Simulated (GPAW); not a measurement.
An input for GPAW 26.7.0 (GaS (P6_3/mmc)):

```python
import json
import numpy as np
from gpaw.mpi import world
from gpaw.response.g0w0 import G0W0

gw = G0W0('full.gpw',
    filename='gw',
    kpts=[0],
    bands=(16, 20),
    ecut=50,
    nbands=138,
    integrate_gamma='WS',
    frequencies={'type': 'nonlinear', 'domega0': 0.1, 'omega2': 15.0},
    eta=0.1,
    nblocksmax=True)
gw.calculate()
res = {mode: {k: v for k, v in r.items() if k != 'sigma_eskwn'}
       for mode, r in gw.all_results.items()}

if world.rank == 0:
    with open('result.json', 'w') as f:
        json.dump(res, f, default=lambda x: x.tolist())
```

```sh
mpirun -n 4 gpaw python run.py
```

The stored states that it reads are on a 3×3×1 mesh. The structure is hexagonal, space group P6_3/mmc (No. 194). Conventional cell: a = 3.585 Å, b = 3.585 Å, c = 15.500 Å, α = 90.00°, β = 90.00°, γ = 120.00°. Nearest to Ga lie 3 S at 2.34 Å and 1 Ga at 2.48 Å. S has 3 Ga at 2.34 Å nearest. Farther neighbours and most contacts between anions are not listed.

Q: How long will it take on 4 MPI ranks of Arm Neoverse V2, shared host, and how much memory?

It took 22 s; on shared hardware allow 11 s to 44 s. Peak host memory was 1.4 GiB.

The screening grows as filled bands × empty bands × pairs of k points, times the square of the screening basis for the matrix.

[Paths, hosts, dates, memory and timing lines, banners, echoed tables and standing remarks are left out of the program output.]

[Logs are printed without paths, hosts, clocks, repeated set-up lines and the standing remarks that a program may print on its own settings, such as how far it seeks lower states.]

[Runs of the session that timed out or met a known fault of the program may be left out.]

[Hosts, paths, dates, database ids (printed as entryN), source tags and the programs' standing remarks are cut or masked in the printed files.]
